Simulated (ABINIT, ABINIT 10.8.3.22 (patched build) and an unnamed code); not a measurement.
# Excitons of KBr (Pm-3m): kernels and approximations

Aim: the absorption spectrum of KBr (Pm-3m) with electron-hole interaction, and what each part of the kernel does.

Program: ABINIT 10.8.3.22 (patched build) and the unnamed code. Level of theory: LDA and many-body steps on it, plane waves. Results are calculated unless marked as measured.

Report form: the programs' logs are mostly left out.

## (1) Set-up

The structure is cubic, space group Pm-3m (No. 221). The conventional cell has a = 4.043 Å, b = 4.043 Å, c = 4.043 Å, α = 90.00°, β = 90.00°, γ = 90.00°. Nearest to K lie 8 Br at 3.50 Å. Nearest to Br lie 8 K at 3.50 Å. Farther neighbours and most contacts between anions are not listed.

Coordinates:

```cif
data_structure
_symmetry_space_group_name_H-M 'P 1'
_symmetry_Int_Tables_number 1
_cell_length_a 4.0435
_cell_length_b 4.0435
_cell_length_c 4.0435
_cell_angle_alpha 90.000
_cell_angle_beta 90.000
_cell_angle_gamma 90.000
_cell_volume 66.11
loop_
_atom_site_label
_atom_site_type_symbol
_atom_site_fract_x
_atom_site_fract_y
_atom_site_fract_z
_atom_site_occupancy
K1 K 0.00000 0.00000 0.00000 1
Br2 Br 0.50000 0.50000 0.50000 1
```

The cell and positions are those that the Materials Project relaxed with its own functionals (PBE, PBE+U or r2SCAN), kept fixed. This is not the form that KBr usually takes at ambient conditions.

## (2) Empty states on the mesh, 2×2×2 mesh, 44 bands

This step: ABINIT 10.8.3.22 (patched build); DFT, LDA, plane waves, norm-conserving pseudopotentials.

The sums over transitions need many empty states on a uniform mesh; this step solves for them.

run.abi

```
acell 3*1.0 Angstrom
rprim 
  4.043499000000 0.000000000000 0.000000000000
  0.000000000000 4.043499000000 0.000000000000
  0.000000000000 0.000000000000 4.043499000000
ntypat 2
znucl 19 35
natom 2
typat 1 2
xred 
  0.000000000000 0.000000000000 0.000000000000
  0.500000000000 0.500000000000 0.500000000000
pp_dirpath "pseudos"
pseudos "K.upf, Br.upf"
ecut 32
ngkpt 2 2 2
nshiftk 1
shiftk 0 0 0
kptopt 1
chksymbreak 0
iscf -2
irdden 1
istwfk *1
nband 44
nbdbuf 4
tolwfr 1e-09
nstep 60
prtvol 0
indata_prefix "in"
outdata_prefix "out"
tmpdata_prefix "tmp"
```

On the command line:

```console
abinit run.abi > log
```

This step gave:

* gap: 3.473 eV
* k of the valence top: 0.5, 0.5, 0
* k of the conduction bottom: 0, 0, 0
* least direct gap: 3.741 eV
* k points computed: 4
* lowest point of the top converged band, above the valence top: 31.26 eV

On this mesh the gap is 3.473 eV.

The density comes from a self-consistent run that is not shown.

## (3) Screening, 2×2×2 mesh, 40 bands, screening to 98 eV

The RPA dielectric matrix is built and inverted for each q.

This step: RPA screening on LDA, plane waves, norm-conserving pseudopotentials.

run.abi, as its differences from that of step 2:

```diff
@@ -20,10 +20,11 @@
 chksymbreak 0
-iscf -2
-irdden 1
 istwfk *1
-nband 44
-nbdbuf 4
-tolwfr 1e-09
-nstep 60
-prtvol 0
+occopt 1
+irdwfk 1
+optdriver 3
+nband 40
+ecuteps 3.6
+inclvkb 2
+awtr 1
+symchi 1
 indata_prefix "in"
```

On the command line:

```console
abinit run.abi > log
```

This step gave:

```yaml
eps_infinity_with_local_fields_on_this_mesh_along_the_program_s_q_direction: 3.602
the_same_without_local_fields: 4.249
plasma_frequency: 18.27 eV
plane_waves_in_the_screening_matrix: 147
```

Local fields lower ε∞ by 15 %. On a Γ-centred mesh this coarse the value itself is usually too large, while a short band sum pulls it down.

## (4) Self-energy, 2×2×2 mesh, 40 bands, screening to 98 eV

The self-energy is evaluated for the states that the input lists, and the levels follow from it, in one-shot runs by the linearised quasiparticle equation.

This step: G0W0 on LDA, plane waves, norm-conserving pseudopotentials.

run.abi, as its differences from that of step 3:

```diff
@@ -23,8 +23,17 @@
 irdwfk 1
-optdriver 3
+optdriver 4
 nband 40
+gwcalctyp 0
+ecutsigx 32
+symsigma 1
+nkptgw 2
+kptgw 
+  0.5000000000 0.5000000000 0.0000000000
+  0.0000000000 0.0000000000 0.0000000000
+bdgw 
+  6 10
+  6 11
 ecuteps 3.6
-inclvkb 2
-awtr 1
-symchi 1
+irdscr 1
+ppmodel 1
 indata_prefix "in"
```

On the command line:

```console
abinit run.abi > log
```

Numbers from this step:

| Property | Result |
| --- | --- |
| G0W0 gap on the points computed | 5.759 eV |
| starting gap on the mesh | 3.473 eV |
| k of the valence top | 0.5, 0.5, 0 |
| k of the conduction bottom | 0, 0, 0 |
| least direct G0W0 gap on the computed points | 6.059 eV |

The gap on the mesh goes from 3.47 eV to 5.76 eV, a correction of +2.29 eV.

The gap opens by 2.286 eV; the next steps shift the empty bands rigidly by 2.286 eV.

## (5) Excitons

Light makes an electron and a hole together. The Bethe-Salpeter equation adds their screened attraction and their exchange, in a window of bands around the gap.

This step: Bethe-Salpeter equation on LDA with a scissors shift, plane waves, norm-conserving pseudopotentials.

run.abi, as its differences from that of step 4:

```diff
@@ -23,17 +23,17 @@
 irdwfk 1
-optdriver 4
-nband 40
-gwcalctyp 0
-ecutsigx 32
-symsigma 1
-nkptgw 2
-kptgw 
-  0.5000000000 0.5000000000 0.0000000000
-  0.0000000000 0.0000000000 0.0000000000
-bdgw 
-  6 10
-  6 11
+optdriver 99
+bs_calctype 1
+mbpt_sciss 2.286 eV
+bs_loband 6
+nband 12
+bs_exchange_term 1
+bs_coulomb_term 11
+bs_coupling 0
+bs_algorithm 1
+bs_freq_mesh 0 12 0.1 eV
+zcut 0.15 eV
 ecuteps 3.6
+ecutwfn 16
+inclvkb 2
 irdscr 1
-ppmodel 1
 indata_prefix "in"
```

On the command line:

```console
abinit run.abi > log
```

Hardware: 1 MPI rank.

This step gave:

```
direct gap of the transition levels                            : 6.027 eV
transitions in the window                                      : 96
first strong exciton (over a fiftieth of the strongest listed) : 4.726 eV
lowest state                                                   : 4.726 eV
binding of the lowest state below the direct gap               : 1.301 eV
Coulomb term of one mesh cell                                  : 1.404 eV
```

The binding is 0.93 times the screened Coulomb term of one mesh cell (1.40 eV), so it is not shown settled.

The lowest state lies at 4.726 eV, 1.301 eV under the direct gap.

Lines within 3 meV are set at the lowest of them, and the highest group, which the list may cut short, is left out. Exciton lines, with heights relative to the strongest:

| position (eV) | lines merged | oscillator strength, relative |
| --- | --- | --- |
| 4.726 | 3 | 100 |
| 5.978 | 1 | 0.0 |
| 5.998 | 2 | 0.0 |
| 6.725 | 3 | 86 |
| 6.806 | 3 | 0.0 |
| 7.182 | 3 | 9.2 |

The ε₂ has structure finer than the step of the table below, so its rows give means over 0.25 eV, whole bins alone (the curve runs from 0 to 11.9 eV). Peaks (eV: height): BSE 4.700: 14.9, 6.700: 13.3, 7.500: 9.54, 9.000: 3.28, 10.100: 5.69, 10.500: 5.13; no electron-hole interaction 6.000: 8.95, 8.600: 19.8, 11.300: 7.19; Kohn-Sham, no shift 3.700: 8.59, 6.300: 19.6, 9.000: 7.47.

Mean over the three Cartesian directions of q; broadening 0.15 eV; transition window only. Limits: finite bands, cutoff and mesh; no spin-orbit coupling; coarse k mesh; exciton not shown settled in the k mesh. The ε₂ by photon energy; means over each step:

| photon energy (eV) | BSE | no electron-hole interaction | Kohn-Sham, no shift |
| --- | --- | --- | --- |
| 0.25 | 0.00515 | 0.00222 | 0.00707 |
| 0.50 | 0.0104 | 0.00443 | 0.0144 |
| 0.75 | 0.0160 | 0.00677 | 0.0223 |
| 1.00 | 0.0220 | 0.00917 | 0.0311 |
| 1.25 | 0.0287 | 0.0117 | 0.0415 |
| 1.50 | 0.0364 | 0.0144 | 0.0541 |
| 1.75 | 0.0453 | 0.0174 | 0.0701 |
| 2.00 | 0.0562 | 0.0207 | 0.0917 |
| 2.25 | 0.0696 | 0.0244 | 0.123 |
| 2.50 | 0.0869 | 0.0286 | 0.171 |
| 2.75 | 0.110 | 0.0335 | 0.255 |
| 3.00 | 0.142 | 0.0392 | 0.432 |
| 3.25 | 0.191 | 0.0462 | 0.920 |
| 3.50 | 0.269 | 0.0548 | 3.15 |
| 3.75 | 0.410 | 0.0656 | 7.23 |
| 4.00 | 0.715 | 0.0799 | 2.91 |
| 4.25 | 1.59 | 0.0994 | 0.961 |
| 4.50 | 5.69 | 0.128 | 0.577 |
| 4.75 | 11.9 | 0.172 | 0.502 |
| 5.00 | 4.41 | 0.249 | 0.571 |
| 5.25 | 1.45 | 0.403 | 0.816 |
| 5.50 | 0.846 | 0.819 | 1.58 |
| 5.75 | 0.733 | 2.56 | 4.38 |
| 6.00 | 0.904 | 7.16 | 7.69 |
| 6.25 | 1.64 | 3.55 | 16.1 |
| 6.50 | 5.24 | 1.09 | 11.0 |
| 6.75 | 10.8 | 0.609 | 3.12 |
| 7.00 | 5.20 | 0.508 | 1.41 |
| 7.25 | 4.89 | 0.557 | 1.01 |
| 7.50 | 7.76 | 0.769 | 1.32 |
| 7.75 | 3.54 | 1.40 | 2.93 |
| 8.00 | 1.24 | 3.83 | 2.64 |
| 8.25 | 0.729 | 7.08 | 1.81 |
| 8.50 | 0.672 | 14.9 | 3.70 |
| 8.75 | 1.16 | 12.8 | 4.77 |
| 9.00 | 2.72 | 3.71 | 6.48 |
| 9.25 | 1.70 | 1.53 | 4.36 |
| 9.50 | 1.20 | 1.04 | 2.01 |
| 9.75 | 2.03 | 1.21 | 1.10 |
| 10.00 | 4.20 | 2.65 | 0.544 |
| 10.25 | 4.08 | 2.91 | 0.292 |
| 10.50 | 4.38 | 1.77 | 0.198 |
| 10.75 | 2.50 | 3.38 | 0.147 |
| 11.00 | 1.25 | 4.56 | 0.115 |
| 11.25 | 0.505 | 6.51 | 0.0936 |
| 11.50 | 0.271 | 4.66 | 0.0780 |
| 11.75 | 0.179 | 2.31 | 0.0662 |

## (6) Triplet (no exchange term)

run.abi, as its differences from that of step 5:

```diff
@@ -27,4 +27,4 @@
 bs_loband 6
-nband 12
-bs_exchange_term 1
+nband 11
+bs_exchange_term 0
 bs_coulomb_term 11
@@ -32,3 +32,3 @@
 bs_algorithm 1
-bs_freq_mesh 0 12 0.1 eV
+bs_freq_mesh 0 10 0.1 eV
 zcut 0.15 eV
```

On the command line:

```console
abinit run.abi > log
```

The lowest triplet lies at 4.602 eV; without spin-orbit coupling triplets are dark, so no spectrum is read.

## (7) Beyond Tamm-Dancoff

run.abi, as its differences from that of step 6:

```diff
@@ -28,5 +28,5 @@
 nband 11
-bs_exchange_term 0
+bs_exchange_term 1
 bs_coulomb_term 11
-bs_coupling 0
+bs_coupling 1
 bs_algorithm 1
```

On the command line:

```console
abinit run.abi > log
```

Numbers from this step:

```yaml
direct_gap_of_the_transition_levels: 6.027 eV
transitions_in_the_window: 72
lowest_state: 4.73 eV
binding_of_the_lowest_state_below_the_direct_gap: 1.297 eV
coulomb_term_of_one_mesh_cell: 1.404 eV
```

The binding is 0.92 times the screened Coulomb term of one mesh cell (1.40 eV), so it is not shown settled.

The lowest state lies at 4.730 eV, 1.297 eV under the direct gap.

Mean over the three Cartesian directions of q; broadening 0.15 eV; transition window only. Limits: finite bands, cutoff and mesh; no spin-orbit coupling; coarse k mesh; exciton not shown settled in the k mesh. ε₂ against photon energy; read off at these points:

| photon energy (eV) | BSE | no electron-hole interaction | Kohn-Sham, no shift |
| --- | --- | --- | --- |
| 0.00 | 0 | 0 | 0 |
| 0.30 | 0.0055 | 0.0024 | 0.008 |
| 0.50 | 0.0092 | 0.0041 | 0.0136 |
| 0.80 | 0.0151 | 0.0067 | 0.0228 |
| 1.10 | 0.0218 | 0.0094 | 0.0334 |
| 1.40 | 0.0294 | 0.0123 | 0.0465 |
| 1.60 | 0.0353 | 0.0144 | 0.0573 |
| 1.90 | 0.0458 | 0.0179 | 0.0788 |
| 2.20 | 0.0593 | 0.022 | 0.111 |
| 2.40 | 0.0708 | 0.025 | 0.143 |
| 2.70 | 0.0938 | 0.0303 | 0.225 |
| 3.00 | 0.128 | 0.0368 | 0.409 |
| 3.20 | 0.161 | 0.042 | 0.710 |
| 3.50 | 0.242 | 0.0516 | 2.62 |
| 3.80 | 0.405 | 0.0646 | 8.03 |
| 4.10 | 0.825 | 0.0827 | 1.49 |
| 4.30 | 1.63 | 0.0995 | 0.777 |
| 4.60 | 8.41 | 0.137 | 0.501 |
| 4.70 | 14.0 | 0.155 | 0.481 |
| 4.90 | 6.28 | 0.204 | 0.504 |
| 5.10 | 2.13 | 0.284 | 0.610 |
| 5.40 | 0.861 | 0.556 | 1.07 |
| 5.70 | 0.614 | 1.66 | 3.28 |
| 5.90 | 0.633 | 5.40 | 6.66 |
| 6.20 | 0.969 | 4.05 | 15.0 |
| 6.50 | 2.69 | 0.990 | 10.2 |
| 6.80 | 12.0 | 0.544 | 2.25 |
| 7.00 | 5.23 | 0.485 | 1.25 |
| 7.30 | 4.62 | 0.556 | 0.789 |
| 7.50 | 8.79 | 0.728 | 0.874 |
| 7.60 | 6.29 | 0.881 | 1.12 |
| 7.80 | 2.12 | 1.50 | 2.04 |
| 8.10 | 0.765 | 5.75 | 1.07 |
| 8.40 | 0.488 | 9.78 | 1.87 |
| 8.60 | 0.499 | 19.7 | 3.67 |
| 8.90 | 1.30 | 5.17 | 0.943 |
| 9.20 | 0.871 | 1.56 | 1.49 |
| 9.50 | 0.892 | 0.853 | 0.636 |
| 9.70 | 1.87 | 0.79 | 0.296 |
| 9.80 | 2.72 | 0.900 | 0.228 |
| 10.00 | 1.40 | 1.56 | 0.155 |

## (8) RPA with local fields (no direct term)

run.abi, as its differences from that of step 7:

```diff
@@ -27,8 +27,8 @@
 bs_loband 6
-nband 11
+nband 12
 bs_exchange_term 1
-bs_coulomb_term 11
-bs_coupling 1
-bs_algorithm 1
-bs_freq_mesh 0 10 0.1 eV
+bs_coulomb_term 0
+bs_coupling 0
+bs_algorithm 2
+bs_freq_mesh 0 12 0.1 eV
 zcut 0.15 eV
@@ -38,2 +38,4 @@
 irdscr 1
+bs_haydock_niter 300
+bs_haydock_tol -0.02 0
 indata_prefix "in"
```

On the command line:

```console
abinit run.abi > log
```

Numbers from this step:

```
direct gap of the transition levels : 6.027 eV
transitions in the window           : 96
```

The ε₂ has structure finer than the step of the table below, so its rows give means over 0.5 eV, whole bins alone (the curve runs from 0 to 11.9 eV). Peaks (eV: height): BSE 6.10: 8.41, 8.80: 16.3; no electron-hole interaction 6.00: 8.95, 8.60: 19.8, 11.30: 7.19; Kohn-Sham, no shift 3.70: 8.59, 6.30: 19.6, 9.00: 7.47.

Mean over the three Cartesian directions of q; broadening 0.15 eV; transition window only. Limits: finite bands, cutoff and mesh; no spin-orbit coupling; coarse k mesh. Table of ε₂ by photon energy; means over each step:

| photon energy (eV) | BSE | no electron-hole interaction | Kohn-Sham, no shift |
| --- | --- | --- | --- |
| 0.5 | 0.00382 | 0.00446 | 0.0145 |
| 1.0 | 0.00785 | 0.00918 | 0.0313 |
| 1.5 | 0.0124 | 0.0145 | 0.0545 |
| 2.0 | 0.0177 | 0.0208 | 0.0928 |
| 2.5 | 0.0244 | 0.0287 | 0.175 |
| 3.0 | 0.0333 | 0.0394 | 0.467 |
| 3.5 | 0.0463 | 0.0550 | 3.70 |
| 4.0 | 0.0674 | 0.0806 | 3.50 |
| 4.5 | 0.107 | 0.130 | 0.612 |
| 5.0 | 0.208 | 0.258 | 0.592 |
| 5.5 | 0.693 | 0.957 | 1.86 |
| 6.0 | 4.93 | 5.61 | 8.74 |
| 6.5 | 1.52 | 1.30 | 11.0 |
| 7.0 | 0.426 | 0.526 | 1.55 |
| 7.5 | 0.480 | 0.816 | 1.51 |
| 8.0 | 1.64 | 3.94 | 2.60 |
| 8.5 | 6.03 | 13.4 | 3.43 |
| 9.0 | 9.56 | 4.68 | 5.72 |
| 9.5 | 1.40 | 1.11 | 2.29 |
| 10.0 | 1.74 | 2.52 | 0.599 |
| 10.5 | 1.34 | 2.16 | 0.203 |
| 11.0 | 1.71 | 4.91 | 0.116 |
| 11.5 | 3.99 | 4.69 | 0.0784 |

## (9) Dielectric constant by perturbation theory

This step: unnamed code; DFT, LDA, linear response to an electric field, plane waves, PAW.

The response to a uniform field gives ε∞, a yardstick for the screening that GW builds on its mesh.

input.yaml

```yaml
crystal:
  lattice:
    - [4.043499, 0.0, 0.0]
    - [0.0, 4.043499, 0.0]
    - [0.0, 0.0, 4.043499]
  atoms:
    - { symbol: K, position: [0.0, 0.0, 0.0] }
    - { symbol: Br, position: [0.5, 0.5, 0.5] }
kpoints:
  mp_grid: { grid: [6, 6, 6] }
hamiltonian:
  xc: lda
scf:
  occupations: { method: fixed }
dielectric: {}
```

On the command line:

```console
dft run input.yaml --threads 1 --pin off --max-ram 1382MiB --backend cpu --events-out ev --progress --plain --runs-dir out
```

It took 17 s on 1 thread; peak memory 0.38 GiB.

The field response gives a mean ε∞ of 2.90, which the model screening below takes as its input.

## (10) Model screening

This step: ABINIT 10.8.3.22 (patched build); Bethe-Salpeter equation on LDA with a scissors shift, plane waves, norm-conserving pseudopotentials.

run.abi, as its differences from that of step 8:

```diff
@@ -29,3 +29,3 @@
 bs_exchange_term 1
-bs_coulomb_term 0
+bs_coulomb_term 21
 bs_coupling 0
@@ -37,3 +37,4 @@
 inclvkb 2
-irdscr 1
+mdf_epsinf 2.9
+irdden 1
 bs_haydock_niter 300
```

On the command line:

```console
abinit run.abi > log
```

Numbers from this step:

| Property | Result |
| --- | --- |
| direct gap of the transition levels | 6.027 eV |
| transitions in the window | 96 |
| Coulomb term of one mesh cell | 1.745 eV |

## (11) Empty states on the mesh, 4×4×4 mesh, 22 bands

This step: DFT, LDA, plane waves, norm-conserving pseudopotentials.

run.abi

```
acell 3*1.0 Angstrom
rprim 
  4.043499000000 0.000000000000 0.000000000000
  0.000000000000 4.043499000000 0.000000000000
  0.000000000000 0.000000000000 4.043499000000
ntypat 2
znucl 19 35
natom 2
typat 1 2
xred 
  0.000000000000 0.000000000000 0.000000000000
  0.500000000000 0.500000000000 0.500000000000
pp_dirpath "pseudos"
pseudos "K.upf, Br.upf"
ecut 32
ngkpt 4 4 4
nshiftk 1
shiftk 0.11 0.21 0.31
kptopt 3
chksymbreak 0
iscf -2
irdden 1
istwfk *1
nband 22
nbdbuf 4
tolwfr 1e-09
nstep 60
prtvol 0
indata_prefix "in"
outdata_prefix "out"
tmpdata_prefix "tmp"
```

On the command line:

```console
abinit run.abi > log
```

This step gave:

```
gap                                                           : 3.765 eV
k of the valence top                                          : 0.0275, -0.4475, -0.4225
k of the conduction bottom                                    : 0.0275, 0.0525, 0.0775
least direct gap                                              : 4.010 eV
k points computed                                             : 64
lowest point of the top converged band, above the valence top : 11.30 eV
```

On this mesh the gap is 3.765 eV.

(Continued in part 2 of 2.)

[Paths, hosts, dates, memory and timing lines, banners, echoed tables and standing remarks are left out of the program output.]

[Logs are printed without paths, hosts, clocks, repeated set-up lines and the standing remarks that a program may print on its own settings, such as how far it seeks lower states.]

[Runs of the session that timed out or met a known fault of the program may be left out.]

[Hosts, paths, dates, database ids (printed as entryN), source tags and the programs' standing remarks are cut or masked in the printed files.]

[G0W0 gaps are taken among the corrected bands and points alone; a level outside them can change the order at an edge.]

[Where the unnamed code stands beside ABINIT at settings called matched, ABINIT's density can come from a denser mesh and the files from another edition; pairs whose starting gaps differed by over 0.03 eV were left out, so agreement reads better than it is.]
